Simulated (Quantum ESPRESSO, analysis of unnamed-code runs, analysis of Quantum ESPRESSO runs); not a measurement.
# Substitutional N in diamond: charge-transition level against experiment (Quantum ESPRESSO), part 2 of 4

Aim: the charge-transition level of substitutional N in diamond, to be set beside the measurement. Set-up: PBE, GBRV 1.5 PBE, cutoffs x 0.3, 32-site cell, PBE lattice, k: the single point 1/4 1/4 1/4 then 2x2x2 shifted, started with the impurity moved along one bond, dielectric constants 5.7 and 5.7 (handbook). The model is a cell of 32 host atoms with 1 C taken out and 1 N put in. The level is the Fermi energy at which two charge states have equal formation energy, after a correction for the images of the charge.

Quantum ESPRESSO 7.5; PBE, GBRV 1.5 PBE, cutoffs x 0.3, 32-site cell, PBE lattice, k: the single point 1/4 1/4 1/4 then 2x2x2 shifted, started with the impurity moved along one bond, dielectric constants 5.7 and 5.7 (handbook).

So far: The structure; Relaxation, charge +1.

### Step 3. Single point, charge +1

The relaxed structure is kept, and the final numbers are taken at the final level and k-points.

This step: Quantum ESPRESSO plane-wave DFT, PBE, GBRV 1.5 PBE potentials; single point of a defect supercell.

Contents of pw.in:

```
&CONTROL
  calculation = 'scf'
  prefix = 'pwscf'
  outdir = './tmp'
  pseudo_dir = './pseudo'
  tprnfor = .true.
  disk_io = 'low'
/
&SYSTEM
  ibrav = 0
  nat = 32
  ntyp = 2
  ecutwfc = 14
  ecutrho = 108
  nbnd = 68
  occupations = 'smearing'
  smearing = 'fd'
  degauss = 0.00073499
  tot_charge = 1
  nosym = .true.
/
&ELECTRONS
  conv_thr = 3d-08
  electron_maxstep = 100
  mixing_beta = 0.5
/
ATOMIC_SPECIES
C     12.0110 c_pbe_v1.2.uspp.F.UPF
N     14.0070 n_pbe_v1.2.uspp.F.UPF
CELL_PARAMETERS angstrom
  -3.3720955389    3.3720955389    3.3720955389
   3.3720955389   -3.3720955389    3.3720955389
   3.3720955389    3.3720955389   -3.3720955389
ATOMIC_POSITIONS crystal
C     -0.0015399539   -0.0012020434    0.4979349999
C     -0.0015061639    0.2480698376    0.2472274950
[... 1 atom line left out ...]
C     -0.0017068574    0.7479605935    0.7471154311
[... 2 atom lines left out ...]
C      0.2491506645    0.4987473173    0.7485490960
C      0.2491470034    0.7493906370    0.4979034309
[... 1 atom line left out ...]
C      0.4983879579    0.2494858613    0.7485429954
N      0.4984009940    0.4987468036    0.4979073604
[... 1 atom line left out ...]
C      0.7476064875   -0.0013487482    0.7471145610
C      0.7490586398    0.2494921974    0.4979080783
[... 1 atom line left out ...]
C      0.7476212841    0.7479586478   -0.0021872778
[... 6 atom lines left out ...]
C      0.2433845866    0.4987203085    0.4978915976
[... 2 atom lines left out ...]
C      0.4983759851    0.2437236009    0.4978890754
C      0.4983688009    0.4987338550    0.2428943046
[... 4 atom lines left out ...]
C      0.7533771842    0.7537325050    0.7529005279
K_POINTS automatic
2 2 2 1 1 1
```

Contents of pp_potential.in:

```
&INPUTPP
  prefix = 'pwscf'
  outdir = './tmp'
  filplot = 'potential.dat'
  plot_num = 11
/
&PLOT
  nfile = 1
  filepp(1) = 'potential.dat'
  iflag = 3
  output_format = 6
  fileout = 'potential.cube'
/
```

On the command line:

```sh
> OMP_NUM_THREADS=1 mpirun -n 4 pw.x -nk 2 -in pw.in > pw.out
> OMP_NUM_THREADS=1 mpirun -n 4 pp.x -in pp_potential.in > pp_potential.out
```

Output:

```text
[banner, memory and clock lines left out]
          URL

     bravais-lattice index     =            0
     lattice parameter (alat)  =      11.0372  a.u.
     unit-cell volume          =    1035.0378 (a.u.)^3
     number of atoms/cell      =           32
     number of atomic types    =            2
     number of electrons       =       128.00
     number of Kohn-Sham states=           68
     kinetic-energy cutoff     =      14.0000  Ry
     charge density cutoff     =     108.0000  Ry
     scf convergence threshold =      3.0E-08
     mixing beta               =       0.5000
     number of iterations used =            8  plain     mixing
     Exchange-correlation= SLA  PW   PBE  PBE
                           (   1   4   3   4   0   0   0)

     celldm(1)=  11.037212  celldm(2)=   0.000000  celldm(3)=   0.000000
     celldm(4)=   0.000000  celldm(5)=   0.000000  celldm(6)=   0.000000

     crystal axes: (cart. coord. in units of alat)
               a(1) = (  -0.577350   0.577350   0.577350 )
               a(2) = (   0.577350  -0.577350   0.577350 )
               a(3) = (   0.577350   0.577350  -0.577350 )

     reciprocal axes: (cart. coord. in units 2 pi/alat)
               b(1) = ( -0.000000  0.866025  0.866025 )
               b(2) = (  0.866025 -0.000000  0.866025 )
               b(3) = (  0.866025  0.866025  0.000000 )

     PseudoPot. # 1 for C  read from file:
     c_pbe_v1.2.uspp.F.UPF
     Pseudo is Ultrasoft + core correction, Zval =  4.0
     Generated by new atomic code, or converted to UPF format
     Using radial grid of  721 points,  4 beta functions with:
                l(1) =   0
                l(2) =   0
                l(3) =   1
                l(4) =   1
     Q(r) pseudized with  8 coefficients,  rinner =    1.100   1.100   1.100

     PseudoPot. # 2 for N  read from file:
     n_pbe_v1.2.uspp.F.UPF
     Pseudo is Ultrasoft + core correction, Zval =  5.0
     Generated by new atomic code, or converted to UPF format
     Using radial grid of  729 points,  4 beta functions with:
                l(1) =   0
                l(2) =   0
                l(3) =   1
                l(4) =   1
     Q(r) pseudized with  8 coefficients,  rinner =    0.900   0.900   0.900

     atomic species   valence    mass     pseudopotential
     C                 4.00    12.01100     C ( 1.00)
     N                 5.00    14.00700     N ( 1.00)

     No symmetry found

   Cartesian axes

     site n.     atom                  positions (alat units)
         1        C      tau(   1) = (   0.2876780   0.2872878  -0.2890660  )
         2        C      tau(   2) = (   0.2868296  -0.0013559  -0.0003833  )
         3        C      tau(   3) = (   0.2876762  -0.2900327   0.2882599  )
         4        C      tau(   4) = (   0.8641680  -0.0014734  -0.0004975  )
         5        C      tau(   5) = (  -0.0009558   0.2864321  -0.0003825  )
         6        C      tau(   6) = (  -0.0009498  -0.0013435   0.2874022  )
         7        C      tau(   7) = (   0.5762797   0.2880703  -0.0003759  )
         8        C      tau(   8) = (   0.5762805  -0.0013511   0.2890413  )
         9        C      tau(   9) = (  -0.2896406   0.2872901   0.2882561  )
        10        C      tau(  10) = (   0.2884678   0.5758752  -0.0003863  )
        11        N      tau(  11) = (   0.2876666   0.2872673   0.2882366  )
[...]
28        C      tau(  28) = (   0.1434122  -0.1458438   0.7213212  )
        29        C      tau(  29) = (  -0.1454450   0.7203548   0.1439791  )
        30        C      tau(  30) = (  -0.1454101   0.4315534   0.4325124  )
        31        C      tau(  31) = (  -0.1454483   0.1430228   0.7213176  )
        32        C      tau(  32) = (   0.4348925   0.4344822   0.4354429  )

     number of k points=     4  Fermi-Dirac smearing, width (Ry)=  0.0007
                       cart. coord. in units 2pi/alat
        k(    1) = (   0.4330127   0.4330127   0.4330127), wk =   0.5000000
        k(    2) = (   0.0000000   0.0000000   0.4330127), wk =   0.5000000
        k(    3) = (   0.0000000   0.4330127   0.0000000), wk =   0.5000000
        k(    4) = (  -0.4330127   0.0000000   0.0000000), wk =   0.5000000

     Dense  grid:    19477 G-vectors     FFT dimensions: (  40,  40,  40)

     Smooth grid:     7395 G-vectors     FFT dimensions: (  27,  27,  27)

     Check: negative core charge=   -0.000012

     Initial potential from superposition of free atoms

     starting charge     128.9987, renormalised to     128.0000
     Starting wfcs are  128 randomized atomic wfcs

     Self-consistent Calculation

     iteration #  1     ecut=    14.00 Ry     beta= 0.50
     Davidson diagonalization with overlap
     ethr =  1.00E-02,  avg # of iterations =  2.8

     total energy              =    -372.02398599 Ry
     estimated scf accuracy    <       2.60528362 Ry

     iteration #  2     ecut=    14.00 Ry     beta= 0.50
     Davidson diagonalization with overlap
     ethr =  2.04E-03,  avg # of iterations =  3.2

     total energy              =    -372.12882205 Ry
     estimated scf accuracy    <       0.47155961 Ry

     iteration #  3     ecut=    14.00 Ry     beta= 0.50
     Davidson diagonalization with overlap
     ethr =  3.68E-04,  avg # of iterations =  4.2

     total energy              =    -372.16340602 Ry
     estimated scf accuracy    <       0.07685395 Ry

     iteration #  4     ecut=    14.00 Ry     beta= 0.50
     Davidson diagonalization with overlap
     ethr =  6.00E-05,  avg # of iterations =  5.0

     total energy              =    -372.16933657 Ry
     estimated scf accuracy    <       0.00170991 Ry

     iteration #  5     ecut=    14.00 Ry     beta= 0.50
     Davidson diagonalization with overlap
     ethr =  1.34E-06,  avg # of iterations =  8.2

     total energy              =    -372.16984229 Ry
     estimated scf accuracy    <       0.00050392 Ry

     iteration #  6     ecut=    14.00 Ry     beta= 0.50
     Davidson diagonalization with overlap
     ethr =  3.94E-07,  avg # of iterations =  2.0

     total energy              =    -372.16993369 Ry
     estimated scf accuracy    <       0.00000941 Ry

     iteration #  7     ecut=    14.00 Ry     beta= 0.50
     Davidson diagonalization with overlap
     ethr =  7.35E-09,  avg # of iterations =  3.0

     total energy              =    -372.16993501 Ry
     estimated scf accuracy    <       0.00000386 Ry

     iteration #  8     ecut=    14.00 Ry     beta= 0.50
     Davidson diagonalization with overlap
     ethr =  3.02E-09,  avg # of iterations =  2.8

     total energy              =    -372.16993626 Ry
     estimated scf accuracy    <       0.00000040 Ry

     iteration #  9     ecut=    14.00 Ry     beta= 0.50
     Davidson diagonalization with overlap
     ethr =  3.11E-10,  avg # of iterations =  2.0

     total energy              =    -372.16993627 Ry
     estimated scf accuracy    <       0.00000008 Ry

     iteration # 10     ecut=    14.00 Ry     beta= 0.50
     Davidson diagonalization with overlap
     ethr =  6.42E-11,  avg # of iterations =  2.8

     End of self-consistent calculation

          k = 0.4330 0.4330 0.4330 (   928 PWs)   bands (ev):

    -7.5661  -5.2868  -5.2867  -5.2864  -2.8442  -0.7288  -0.7286  -0.7279
    -0.3535  -0.3535  -0.2935  -0.2934  -0.2932  -0.2887  -0.2885  -0.2884
     3.6510   4.3195   4.3197   4.3198   4.8368   4.8370   4.8371   4.8548
     4.8550   4.8552   4.9076   4.9076   8.6086   8.6092   8.6096   8.6908
     9.2557   9.2558   9.3695   9.3698   9.3701   9.4037   9.4039   9.4040
     9.4998   9.5000   9.5002   9.6020  10.9282  10.9286  10.9288  11.2465
    11.2470  11.2472  11.3797  11.3797  11.4478  11.4551  11.4552  11.4557
    14.5322  14.5327  14.5332  14.9948  14.9949  15.0226  15.0231  15.0236
    21.4379  22.9386  22.9389  22.9396

          k = 0.0000 0.0000 0.4330 (   920 PWs)   bands (ev):

    -7.7456  -5.6243  -4.1041  -4.1037  -3.9084  -2.5868  -1.7013  -1.6689
    -1.6688  -1.5234  -0.0487   0.6677   0.6680   0.8551   2.2984   2.9265
[...]
20.9910  22.0839  22.9194  23.6251

          k = 0.0000 0.4330 0.0000 (   920 PWs)   bands (ev):

[...]
20.9911  22.0840  22.9194  23.6248

          k =-0.4330 0.0000 0.0000 (   920 PWs)   bands (ev):

[...]
5.2059   5.4102   6.3986   6.3989   6.4180   6.5939   7.5061   8.2759
     8.3841   8.3842   8.5630   9.4111   9.6022   9.6023   9.9697  10.3183
    10.3185  10.3263  10.5517  10.5808  10.5813  10.6560  10.7735  10.7740
    10.8493  11.6578  11.8471  11.8567  11.8571  13.3141  13.3144  13.4653
    13.6506  13.7628  13.8188  13.8189  13.8694  14.8599  14.8607  15.4417
    20.9910  22.0839  22.9194  23.6249

     the Fermi energy is    15.8324 ev

!    total energy              =    -372.16993630 Ry
     estimated scf accuracy    <       0.00000001 Ry
     smearing contrib. (-TS)   =       0.00000000 Ry
     internal energy E=F+TS    =    -372.16993630 Ry

     The total energy is F=E-TS. E is the sum of the following terms:
     one-electron contribution =     162.72123783 Ry
     hartree contribution      =      27.75651589 Ry
     xc contribution           =    -122.60719576 Ry
     ewald contribution        =    -440.04049426 Ry

     convergence has been achieved in  10 iterations

     Forces acting on atoms (cartesian axes, Ry/au):

     atom    1 type  1   force =    -0.00000601   -0.00013877   -0.00050286
     atom    2 type  1   force =    -0.00134839    0.00066495    0.00060058
     atom    3 type  1   force =     0.00001414   -0.00040556   -0.00024591
     atom    4 type  1   force =    -0.00114468   -0.00060917   -0.00069609
     atom    5 type  1   force =     0.00069870   -0.00138857    0.00056121
     atom    6 type  1   force =     0.00058131    0.00053838   -0.00149001
     atom    7 type  1   force =    -0.00048508    0.00155067    0.00049690
     atom    8 type  1   force =    -0.00050170    0.00064001    0.00143309
     atom    9 type  1   force =    -0.00034799   -0.00013558   -0.00023142
     atom   10 type  1   force =     0.00162733   -0.00048976    0.00059979
[...]
atom   28 type  1   force =    -0.00061432   -0.00026145    0.00046709
     atom   29 type  1   force =    -0.00034763    0.00045169   -0.00057235
     atom   30 type  1   force =     0.00062734   -0.00062246   -0.00051091
     atom   31 type  1   force =    -0.00034025   -0.00070318    0.00050343
     atom   32 type  1   force =     0.00292101    0.00296689    0.00308922

     Total force =     0.012087     Total SCF correction =     0.000307
```

Hardware: 4 MPI ranks of Intel Xeon Platinum 8259CL at 2.50GHz (Skylake/Cascade Lake), shared host.

The run converged, but on settings that a careful run would not use, so its numbers are not the defect's.

(Continued in part 3 of 4.)

[Logs are printed without paths, hosts, clocks, repeated set-up lines and the standing remarks that a program may print on its own settings, such as how far it seeks lower states.]

[Hosts, paths, dates, database ids (printed as entryN), source tags and the programs' standing remarks are cut or masked in the printed files.]

[For some hosts the program warned that the k-mesh of the response run may be too coarse for force constants and the static dielectric constant; such warnings are not shown here.]
